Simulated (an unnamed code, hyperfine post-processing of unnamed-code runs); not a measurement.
**Hyperfine shifts in MnGa2Se4 from spin-polarised DFT**

Aim: the shifts that the unpaired electrons of Mn give to the NMR lines of 77Se and 71Ga in MnGa2Se4 at 320 K.

Method: DFT, PBEsol+U, plane-wave PAW, default files (PAW set soft_2), collinear spin, scalar-relativistic, in the unnamed code.

**1. Starting point**

The structure is tetragonal, space group I-42m (No. 121). Conventional cell: a = 5.467 Å, b = 5.467 Å, c = 11.667 Å, α = 90.00°, β = 90.00°, γ = 90.00°. Nearest to Se lie 2 Ga at 2.44 Å and 1 Mn at 2.56 Å. Se has 2 Ga at 2.44 Å and 1 Mn at 2.56 Å nearest. Ga has 4 Se at 2.44 Å nearest. Nearest to Mn lie 4 Se at 2.56 Å. Farther neighbours and most contacts between anions are not listed.

The cell is a computed entry of the Materials Project; it need not be the form that is stable at ambient conditions. The run's cell holds 14 atoms, a multiple of the primitive cell, so that one ion can be reversed against another. The atoms were relaxed beforehand at this level of theory at fixed cell, with all moments parallel.

**2. All moments parallel**

The hyperfine field is read from the state with all Mn moments parallel, which stands for the saturated paramagnet. A Hubbard U holds the open shell closer to the ion than the plain functional does, which changes how much spin reaches the ligands.

input.yaml

```yaml
crystal:
  lattice:
    - [10.9348865, 0.0, 0.0]
    - [0.0, 5.46744325, 0.0]
    - [-2.73372163, -2.73372163, 5.83343309]
  atoms:
    - { symbol: Se, position: [0.0511111022, 0.6501935489, 0.7524157424] }
    - { symbol: Se, position: [0.5511111022, 0.6501935489, 0.7524157424] }
    - { symbol: Se, position: [0.3250967913, 0.1022221963, 0.752415757] }
    - { symbol: Se, position: [0.8250967913, 0.1022221963, 0.752415757] }
    - { symbol: Se, position: [0.4488888978, 0.8977778065, 0.2475842576] }
    - { symbol: Se, position: [0.9488888978, 0.8977778065, 0.2475842576] }
    - { symbol: Se, position: [0.1749032087, 0.3498064393, 0.247584243] }
    - { symbol: Se, position: [0.6749032087, 0.3498064393, 0.247584243] }
    - { symbol: Ga, position: [0.3749999999, 0.2500000229, 0.5000000169] }
    - { symbol: Ga, position: [0.8749999999, 0.2500000229, 0.5000000169] }
    - { symbol: Ga, position: [0.1250000001, 0.750000006, 0.4999999831] }
    - { symbol: Ga, position: [0.6250000001, 0.750000006, 0.4999999831] }
    - { symbol: Mn, position: [0.25, 0.49999998, 0.0], spin: 5.0 }
    - { symbol: Mn, position: [0.75, 0.49999998, 0.0], spin: 5.0 }
magnetization:
  spin_polarized: true
kpoints:
  mp_grid: { grid: [3, 5, 5] }
scf:
  lower_state_search: "off"
  occupations: { method: fermi_dirac, width: 0.02 }
hamiltonian:
  xc: pbesol
  hubbard: [{ species: Mn, l: d, u_eff: 3.9 }]
output:
  efg:
    contact_densities: true
    quadrupole_moments_barn: { Ga: 0.107, Mn: 0.33 }
  forces: false
  write_density: true
  write_potential: true
  elf: true
  volumetric_format: npy
```

Launch:

```console
> dft run input.yaml --threads 4 --pin off --max-ram 8192MiB --backend cpu --events-out ev --progress --plain --runs-dir out
```

Numbers of over 12 decimals in the logs are rounded to 6 here.

The program printed:

```text
[a pick of lines, long numbers rounded; other set-up, energy and force rows are left out]
Functional definition: PBEsol
Crystal: 14 atoms, lattice volume = 348.757 Å³
Basis set: ecut = 420 eV, 6835 PW (Γ)
Symmetry: 4 space group operations
Magnetic group: BNS 121.327 (UNI 987), of the structure as read, at distance tolerance 7.0e-5 Å
k-points: 24 of 75 (time reversal used)
Functional: x = pbesol(κ = 0.804, μ = 0.123457), c = pbesol(β = 0.046)
SCF iter   1: F=—  HF=-66111.817801 eV  |F-HF|=—  |Δ(HF+E_count)|=         —  Δρ=3.41e-2 (↑2.52e-2 ↓3.41e-2)  dr2=1.42e1  dr2_m=1.50e-1  M=10.000 μB ∫|m|=10.024 μB  β_m=0.30  ethr=3.10e-3  ⟨swp⟩=5.6  Hψ=21503  notcnv=0  defer=4
preconditioner: auto → Resta (q_TF=auto, 2.507 Å⁻¹)  ε∞=3.7  [insulator: Δε(μ)=0.322 eV  Ē_g=12.859 eV  σ=0.020 eV  W_gap=1.00  n_scr=88 (ndim 8)  ℏωp=21.2 eV  f_vac=0.021  D(μ)=0.00/eV (n_scr^D=0)  ε∞_Penn≈3.7]
SCF iter   2: F=—  HF=-66109.584129 eV  |F-HF|=—  |Δ(HF+E_count)|=    2.23e0  Δρ=1.43e-2 (↑1.23e-2 ↓1.43e-2)  dr2=1.92e0  dr2_m=3.92e-2  M=10.000 μB ∫|m|=10.069 μB  β_m=0.30  ethr=3.10e-3  ⟨swp⟩=2.6  Hψ=12954  notcnv=0  defer=869
SCF iter   3: F=—  HF=-66109.308795 eV  |F-HF|=—  |Δ(HF+E_count)|=   2.75e-1  Δρ=1.04e-2 (↑9.46e-3 ↓1.04e-2)  dr2=9.90e-1  dr2_m=2.38e-2  M=10.000 μB ∫|m|=10.087 μB  β_m=0.65  ethr=9.12e-4  ⟨swp⟩=2.5  Hψ=6966  notcnv=0  defer=866
SCF iter   4: F=—  HF=-66109.058456 eV  |F-HF|=—  |Δ(HF+E_count)|=   2.50e-1  Δρ=2.45e-3 (↑2.45e-3 ↓1.60e-3)  dr2=5.08e-2  dr2_m=1.23e-3  M=10.000 μB ∫|m|=10.134 μB  β_m=0.60  ethr=4.71e-4  ⟨swp⟩=2.6  Hψ=10055  notcnv=0  defer=866
SCF iter   5: F=—  HF=-66109.047426 eV  |F-HF|=—  |Δ(HF+E_count)|=   1.10e-2  Δρ=8.32e-4 (↑8.32e-4 ↓6.77e-4)  dr2=9.29e-3  dr2_m=1.33e-4  M=10.000 μB ∫|m|=10.149 μB  β_m=0.72  ethr=2.42e-5  ⟨swp⟩=3.0  Hψ=12318  notcnv=0  defer=854
SCF iter   6: F=—  HF=-66109.049850 eV  |F-HF|=—  |Δ(HF+E_count)|=   2.42e-3  Δρ=1.96e-4 (↑1.92e-4 ↓1.96e-4)  dr2=7.65e-4  dr2_m=8.83e-6  M=10.000 μB ∫|m|=10.152 μB  β_m=0.85  ethr=4.42e-6  ⟨swp⟩=2.6  Hψ=7630  notcnv=0  defer=842
SCF iter   7: F=—  HF=-66109.050502 eV  |F-HF|=—  |Δ(HF+E_count)|=   6.51e-4  Δρ=6.63e-5 (↑6.63e-5 ↓6.05e-5)  dr2=7.65e-5  dr2_m=2.51e-7  M=10.000 μB ∫|m|=10.154 μB  β_m=0.83  ethr=3.64e-7  ⟨swp⟩=2.1  Hψ=10008  notcnv=0  defer=841
SCF iter   8: F=—  HF=-66109.050590 eV  |F-HF|=—  |Δ(HF+E_count)|=   8.82e-5  Δρ=2.75e-5 (↑2.75e-5 ↓2.69e-5)  dr2=1.25e-5  dr2_m=4.03e-8  M=10.000 μB ∫|m|=10.154 μB  β_m=0.76  ethr=3.64e-8  ⟨swp⟩=2.1  Hψ=10802  notcnv=0  defer=838
SCF iter   9: F=—  HF=-66109.050592 eV  |F-HF|=—  |Δ(HF+E_count)|=   2.30e-6  Δρ=9.10e-6 (↑9.10e-6 ↓8.52e-6)  dr2=9.20e-7  dr2_m=1.68e-8  M=10.000 μB ∫|m|=10.154 μB  β_m=0.72  ethr=5.93e-9  ⟨swp⟩=2.0  Hψ=10315  notcnv=0  defer=838
SCF iter  10: F=—  HF=-66109.050593 eV  |F-HF|=—  |Δ(HF+E_count)|=   5.73e-7  Δρ=6.70e-6 (↑6.70e-6 ↓4.10e-6)  dr2=2.88e-7  dr2_m=1.67e-8  M=10.000 μB ∫|m|=10.154 μB  β_m=0.73  ethr=4.38e-10  ⟨swp⟩=2.0  Hψ=9285  notcnv=0  defer=838
SCF iter  11: F=-66109.050593 eV  HF=-66109.050593 eV  |F-HF|=3.38e-8  |Δ(HF+E_count)|=   1.65e-7  Δρ=1.69e-6 (↑1.69e-6 ↓1.37e-6)  dr2=3.13e-8  dr2_m=4.56e-10  M=10.000 μB ∫|m|=10.154 μB  ethr=4.76e-11  ⟨swp⟩=9.6  Hψ=25475  notcnv=0
SCF 1 converged in 11 iterations: F = -66109.050593 eV  dr2 = 3.13e-8
SCF converged after 11 iterations
Magnetization: 10.0000 μB (110.0000 up, 100.0000 down)
Absolute magnetization: 10.1532 μB (∫|ρ↑−ρ↓|, with the PAW one-centre terms)
Per-site moments (μB) at R_I (Å): [(0.00602573, 1.005275), (0.00602573, 1.005275), (0.00602706, 1.005275), (0.00602706, 1.005275), (0.00602573, 1.005275), (0.00602573, 1.005275), (0.00602706, 1.005275), (0.00602706, 1.005275), (0.014442, 1.005275), (0.014442, 1.005275), (0.014442, 1.005275), (0.014442, 1.005275), (4.394450, 1.057636), (4.394450, 1.057636)]
Free energy (F): -66109.050593 eV
Fermi energy:    7.309482 eV
--- PAW observables at the nuclei: V_zz in 10²¹ V/m², potentials from the cell's mean, atoms counted from 1 ---
  atom   1  Se V_zz =   -22.310591   η = 0.6016   by run symmetry: allowed
            electrostatic potential = -4708.927154 V   contact ρ = 262398.415321 e/Å³   contact ρ_s (e/Å³): all electrons +0.693644, valence +0.676759
  atom   2  Se V_zz =   -22.310591   η = 0.6016   by run symmetry: allowed
            electrostatic potential = -4708.927154 V   contact ρ = 262398.415321 e/Å³   contact ρ_s (e/Å³): all electrons +0.693644, valence +0.676759
  atom   3  Se V_zz =   -22.310179   η = 0.6016   by run symmetry: allowed
            electrostatic potential = -4708.927139 V   contact ρ = 262398.415437 e/Å³   contact ρ_s (e/Å³): all electrons +0.693696, valence +0.676808
  atom   4  Se V_zz =   -22.310179   η = 0.6016   by run symmetry: allowed
            electrostatic potential = -4708.927139 V   contact ρ = 262398.415437 e/Å³   contact ρ_s (e/Å³): all electrons +0.693696, valence +0.676808
  atom   5  Se V_zz =   -22.310591   η = 0.6016   by run symmetry: allowed
            electrostatic potential = -4708.927154 V   contact ρ = 262398.415321 e/Å³   contact ρ_s (e/Å³): all electrons +0.693644, valence +0.676759
  atom   6  Se V_zz =   -22.310591   η = 0.6016   by run symmetry: allowed
            electrostatic potential = -4708.927154 V   contact ρ = 262398.415321 e/Å³   contact ρ_s (e/Å³): all electrons +0.693644, valence +0.676759
  atom   7  Se V_zz =   -22.310179   η = 0.6016   by run symmetry: allowed
            electrostatic potential = -4708.927139 V   contact ρ = 262398.415437 e/Å³   contact ρ_s (e/Å³): all electrons +0.693696, valence +0.676808
  atom   8  Se V_zz =   -22.310179   η = 0.6016   by run symmetry: allowed
            electrostatic potential = -4708.927139 V   contact ρ = 262398.415437 e/Å³   contact ρ_s (e/Å³): all electrons +0.693696, valence +0.676808
  atom   9  Ga V_zz =    +0.049811   η = 0.0045   by run symmetry: allowed   C_q = +0.1289 MHz
            electrostatic potential = -4129.058474 V   contact ρ = 187044.929152 e/Å³   contact ρ_s (e/Å³): all electrons +1.048955, valence +1.038352
  atom  10  Ga V_zz =    +0.049811   η = 0.0045   by run symmetry: allowed   C_q = +0.1289 MHz
            electrostatic potential = -4129.058474 V   contact ρ = 187044.929152 e/Å³   contact ρ_s (e/Å³): all electrons +1.048955, valence +1.038352
  atom  11  Ga V_zz =    +0.049811   η = 0.0045   by run symmetry: allowed   C_q = +0.1289 MHz
            electrostatic potential = -4129.058474 V   contact ρ = 187044.929152 e/Å³   contact ρ_s (e/Å³): all electrons +1.048955, valence +1.038352
  atom  12  Ga V_zz =    +0.049811   η = 0.0045   by run symmetry: allowed   C_q = +0.1289 MHz
            electrostatic potential = -4129.058474 V   contact ρ = 187044.929152 e/Å³   contact ρ_s (e/Å³): all electrons +1.048955, valence +1.038352
  atom  13  Mn V_zz =    -1.404554   η = 0.0002   by run symmetry: allowed   C_q = -11.2074 MHz
            electrostatic potential = -3025.793328 V   contact ρ = 87585.272415 e/Å³   contact ρ_s (e/Å³): all electrons -2.047687, valence +7.457115
  atom  14  Mn V_zz =    -1.404554   η = 0.0002   by run symmetry: allowed   C_q = -11.2074 MHz
            electrostatic potential = -3025.793328 V   contact ρ = 87585.272415 e/Å³   contact ρ_s (e/Å³): all electrons -2.047687, valence +7.457115
--- Band table (eV; the first three rows and the last of 48) ---
  k-point 0 ↑: bands = ["-74.7083", "-74.7083", "-43.5903", "-43.5903", "-43.5903", "-43.5903", "-43.5261", "-43.5261", "-40.2506", "-40.2506", "-40.2506", "-40.2505", "-40.2505", "-40.2505", "-40.2504", "-40.2504", "-40.2504", "-40.2503", "-40.2503", "-40.2503", "-40.2503", "-40.2502", "-40.2500", "-40.2500", "-40.1763", "-40.1763", "-40.1763", "-40.1762", "-40.1761", "-40.1761", "-40.1760", "-40.1760", "-40.1435",  [...]
  k-point 1 ↑: bands = ["-74.7083", "-74.7083", "-43.5903", "-43.5903", "-43.5903", "-43.5903", "-43.5261", "-43.5261", "-40.2507", "-40.2506", "-40.2506", "-40.2506", "-40.2505", "-40.2504", "-40.2504", "-40.2504", "-40.2503", "-40.2503", "-40.2503", "-40.2503", "-40.2503", "-40.2502", "-40.2500", "-40.2500", "-40.1763", "-40.1763", "-40.1763", "-40.1762", "-40.1761", "-40.1761", "-40.1760", "-40.1760", "-40.1436",  [...]
  k-point 2 ↑: bands = ["-74.7083", "-74.7083", "-43.5903", "-43.5903", "-43.5903", "-43.5903", "-43.5261", "-43.5261", "-40.2508", "-40.2506", "-40.2506", "-40.2506", "-40.2505", "-40.2504", "-40.2504", "-40.2504", "-40.2503", "-40.2503", "-40.2503", "-40.2503", "-40.2502", "-40.2502", "-40.2500", "-40.2500", "-40.1763", "-40.1763", "-40.1763", "-40.1762", "-40.1761", "-40.1761", "-40.1760", "-40.1760", "-40.1437",  [...]
  k-point 23 ↓: bands = ["-69.8958", "-69.8958", "-40.2483", "-40.2483", "-40.2483", "-40.2482", "-40.2479", "-40.2479", "-40.2479", "-40.2478", "-40.2478", "-40.2478", "-40.2478", "-40.2478", "-40.2477", "-40.2477", "-40.2477", "-40.2476", "-40.1743", "-40.1743", "-40.1743", "-40.1743", "-40.1742", "-40.1742", "-40.1741", "-40.1741", "-40.1439", "-40.1439", "-40.1437", "-40.1437", "-40.1436", "-40.1435", "-40.1427", [...]
Occupation matrices written to <dir>
```

Elapsed: 80 s, on 4 threads of Arm Neoverse V2, shared host; peak memory 2.6 GiB.

The cell holds 10.00 μB on 2 Mn, so S = 2.50. The contact field is B = (2μ₀/3) μB ρ_s, 7.769 T for 1 e/Å³, and A_iso = γB/(2πS) sums over all ions. The valence part leaves out the polarisation of the shells that the files keep in the core (H has none; for Li and Na most or all inner electrons count as valence):

```tsv
site	atom	atoms in cell	links to Mn	field (T)	valence part (T)	A_iso (MHz)
Se	1	8	bonded to 1 Mn at 2.56 Å	5.39	5.26	17.6
Ga	9	4	4 Mn through links of 106° (4)	8.15	8.07	42.4
```

Spin density in the ab plane at fractional z = 0.248, with atoms of Se within 0.2 Å of it.

Ten even steps from '_' (-0.95 × 1e-2 e/Å³) to '@' (2.56 × 1e-2 e/Å³), each cell a mean:
```
------::::::::----::::::--------------::::::::--::::::--------
==----::::::--------::....::::--------::::----------::..::::--
------::::----======--..__..::------::::------======::____::--
----::::::--==++****++::____::------::::----==++****--..__..::
::::::::::--==++##@@##++--::::::::::::::----==**%%%%**--::::::
::::::::::::--==##@@@@##==--::::::::::::::--==**%%@@%%**==--::
::::::::::::::::++##%%##++----::::::::::::::::--**%%%%**==----
::::------::____::==**++==----::::------::..__..--++**++==----
::--------::..__..--====------::::--------::____::--====----::
::----==--::::::::::--------::::::--------::::::::----------::
::--------------::::::::::::::::::--------------::::::::::::::
::----------------::::::::::::::::--------==----::::::::::::::
----------------::::::::------------------------::::::::------
--------------::::::::------------------------::::::::--------
------::::::::::::::::----====------::::::::::::::::::--====--
```
Columns run along a (10.9 Å), rows up along b (5.5 Å). Atoms in or near the plane, at fractional coordinates: Se at (0.45, 0.90), Se at (0.95, 0.90), Se at (0.17, 0.35), Se at (0.67, 0.35).

**3. Spin flips**

Above the ordering point the moments are not free: their couplings set the Weiss constant, which scales every shift. Reversing one ion measures these couplings, and shows at once how much of each shift that ion sends.

Edit input.yaml of step 2 so:

```diff
@@ -18,4 +18,4 @@
     - { symbol: Ga, position: [0.6250000001, 0.750000006, 0.4999999831] }
-    - { symbol: Mn, position: [0.25, 0.49999998, 0.0], spin: 5.0 }
-    - { symbol: Mn, position: [0.75, 0.49999998, 0.0], spin: 5.0 }
+    - { symbol: Mn, position: [0.25, 0.49999998, 0.0], spin: -4.4 }
+    - { symbol: Mn, position: [0.75, 0.49999998, 0.0], spin: 4.4 }
 magnetization:
@@ -35,5 +35 @@
   forces: false
-  write_density: true
-  write_potential: true
-  elf: true
-  volumetric_format: npy
```

The program printed:

```text
[a pick of lines, long numbers rounded; other set-up, energy and force rows are left out]
[...]
atom   1  Se V_zz =   -22.311049   η = 0.6014   by run symmetry: allowed
[...]
atom   2  Se V_zz =   -22.311050   η = 0.6014   by run symmetry: allowed
[...]
atom   3  Se V_zz =   -22.300391   η = 0.6021   by run symmetry: allowed
[...]
atom   4  Se V_zz =   -22.300393   η = 0.6021   by run symmetry: allowed
[...]
atom   5  Se V_zz =   -22.311049   η = 0.6014   by run symmetry: allowed
[...]
atom   6  Se V_zz =   -22.311050   η = 0.6014   by run symmetry: allowed
[...]
atom   7  Se V_zz =   -22.300391   η = 0.6021   by run symmetry: allowed
[...]
atom   8  Se V_zz =   -22.300393   η = 0.6021   by run symmetry: allowed
[...]
atom   9  Ga V_zz =    +0.053763   η = 0.1497   by run symmetry: allowed   C_q = +0.1391 MHz
[...]
atom  10  Ga V_zz =    +0.053763   η = 0.1497   by run symmetry: allowed   C_q = +0.1391 MHz
[...]
atom  11  Ga V_zz =    +0.053763   η = 0.1497   by run symmetry: allowed   C_q = +0.1391 MHz
[...]
atom  12  Ga V_zz =    +0.053763   η = 0.1497   by run symmetry: allowed   C_q = +0.1391 MHz
[...]
atom  13  Mn V_zz =    -1.412755   η = 0.0000   by run symmetry: allowed   C_q = -11.2729 MHz
[...]
atom  14  Mn V_zz =    -1.412755   η = 0.0000   by run symmetry: allowed   C_q = -11.2729 MHz
[...]
Occupation matrices written to <dir>
```

It took 64 s on 4 threads; peak memory 2.6 GiB.

The parallel state has -66109.0506 eV at zero smearing. Each flip reverses one ion with all its periodic images. It gives an energy and, by half the change of the contact field, the share of that set of ions in each shift at 320 K (ppm; atoms of one site can get unlike shares):

```tsv
atom reversed	energy (eV)	change (meV)	Se	Ga
Mn13	-66109.0562	-5.6	4040 / 4680 / 21700 / 22400	10300 / 29600
```

In mean-field theory Θ = ΔE (S + 1) / (6 S k_B): Θ = -15 K. Couplings between an ion and its own images are missing, and in this cell images lie no farther than 1.2 times the shortest distance between magnetic ions, so couplings that may matter are lost and this Θ is not relied on. Θ = 0 is used for the shifts.

**4. Other levels of theory**

Spin transfer to the ligands hangs on how far the functional delocalises the open shell, so other levels show how much the fields depend on it.

Contact fields (T) with all moments parallel; times on 4 threads of Arm Neoverse V2, shared host.

```tsv
level	moment (μB)	time	Se	Ga
PBEsol +U Mn 3.9 eV	10.00	80 s	5.39	8.15
PBEsol +U Mn 1 eV	10.00	67 s	6.69	10.7
PBEsol +U Mn 3 eV	10.00	69 s	5.77	8.76
```

**5. Shifts at temperature**

The shift is δ = B · g μB (S + 1) / (3 k_B (T − Θ)) with g = 2; at 320 K and Θ = 0 K one tesla gives 4898 ppm. The anisotropy is a sum over point dipoles on the Mn ions, scaled alike; on atoms bound to Mn, spin in their own p shell adds an anisotropy that this leaves out.

```tsv
site	nucleus	δ_iso (ppm)	with the calculated Θ	reduced anisotropy (ppm)	asymmetry
Se	77Se	26400	25200	2390	0.12
Ga	71Ga	39900	38100	659	0.00
```

The reduced anisotropy is δ_zz − δ_iso, with zz the principal value farthest from δ_iso. The Weiss constant adds its own doubt: exchange couplings from semilocal functionals with a U can miss even their sign, and a Θ lower by 100 K would lower every shift by 24 %.

**6. What came out**

- spin of Mn: 2.50
- Weiss constant, mean field (rough, not used): -15 K
- 77Se contact shift at 320 K, Θ = 0 K: 26400 ppm
- 71Ga contact shift at 320 K, Θ = 0 K: 39900 ppm

What this shows: At 320 K the Mn moments shift 77Se on Se by 26400 ppm and 71Ga on Ga by 39900 ppm, scaled with a pure Curie law. No measured Weiss constant is at hand, and the one from single flips is too rough to scale with, so the shifts are given for a pure Curie law; each 30 K of Θ would move them by about 9 %. The flip reverses only 2 of the 4 nearest couplings; if all are alike and farther ones are small, Θ would be near -30 K, and at 320 K every shift would be 0.91 times the value at Θ = 0. The calculated Θ of -15 K would multiply them by 0.96. Over the levels shown that keep the moment, the field at Se runs from 5.39 T (PBEsol +U Mn 3.9 eV) to 6.69 T (PBEsol +U Mn 1 eV). 2 further runs of this session (trial settings, or flips that did not finish) are not shown. All this holds only well above the ordering temperature and the strongest exchange, neither of which is computed. The orbital (chemical) shift and the pseudocontact shift from g anisotropy are not included. For anions bound to the magnetic ion the point-dipole anisotropy lacks the spin in their own p orbitals, and their lines are broad and relax fast. The dipole sum is for a spherical crystallite; bulk susceptibility, which broadens real lines, and quadrupolar couplings are left out.

[Logs are printed without paths, hosts, clocks, repeated set-up lines and the standing remarks that a program may print on its own settings, such as how far it seeks lower states.]

[Hosts, paths, dates, database ids (printed as entryN), source tags and the programs' standing remarks are cut or masked in the printed files.]
